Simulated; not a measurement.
## MgH2 (Fm-3m): from the cell to its phonons

The structure is cubic, space group Fm-3m (No. 225). The conventional cell has a = 4.729 Å, b = 4.729 Å, c = 4.729 Å, α = 90.00°, β = 90.00°, γ = 90.00°. Nearest to Mg lie 8 H at 2.05 Å. Nearest to H lie 4 Mg at 2.05 Å. Farther neighbours are not listed.

```
method                                                  : DFT PBEsol, scalar-relativistic, plane waves, norm-conserving pseudopotentials
program                                                 : unnamed code
settings of one run                                     : cutoff 1142.88 eV, 16×16×16 k-mesh, 4×4×4 q-mesh, Methfessel-Paxton occupations, smearing width 0.15 eV
cost                                                    : 2 runs, 12 min in all on 4 threads of Arm Neoverse V2, shared host (the runs of this entry)
notes                                                   : The program’s warnings: eigensolver not converged, phonon interpolation lacks quadrupole term and vibrations at or below zero. With no gap, or one that is small against the smearing, the frequencies hang on the k mesh and the smearing, most of all near Kohn anomalies. A phonon run warned that its eigensolver left some bands unconverged in a pass. These are harmonic frequencies at zero temperature: anharmonic shifts, linewidths and thermal expansion are left out.
space group (within 0.01 Å)                             : Fm-3m
volume per atom                                         : 8.81 Å³
electronic character                                    : no gap on this mesh
highest optical mode at the zone centre (no LO-TO term) : 1124 cm⁻¹
lowest optical zone-centre mode                         : 708 cm⁻¹
lowest mode on the q mesh (acoustic modes at Γ apart)   : -1276 cm⁻¹
highest frequency on the path or at a solved wavevector : 1272 cm⁻¹
imaginary modes on the 4×4×4 q mesh                     : yes
```

Modes are clearly imaginary (beyond 10i cm⁻¹) at 4 of the 8 irreducible wavevectors, most at q = (0, -0.5, -0.5) (1276.1i cm⁻¹), so this structure is not a minimum of the energy. The optical modes at Γ span 708 to 1124 cm⁻¹.

[Logs are printed without paths, hosts, clocks, repeated set-up lines and the standing remarks that a program may print on its own settings, such as how far it seeks lower states.]

[Hosts, paths, dates, database ids (printed as entryN), source tags and the programs' standing remarks are cut or masked in the printed files.]
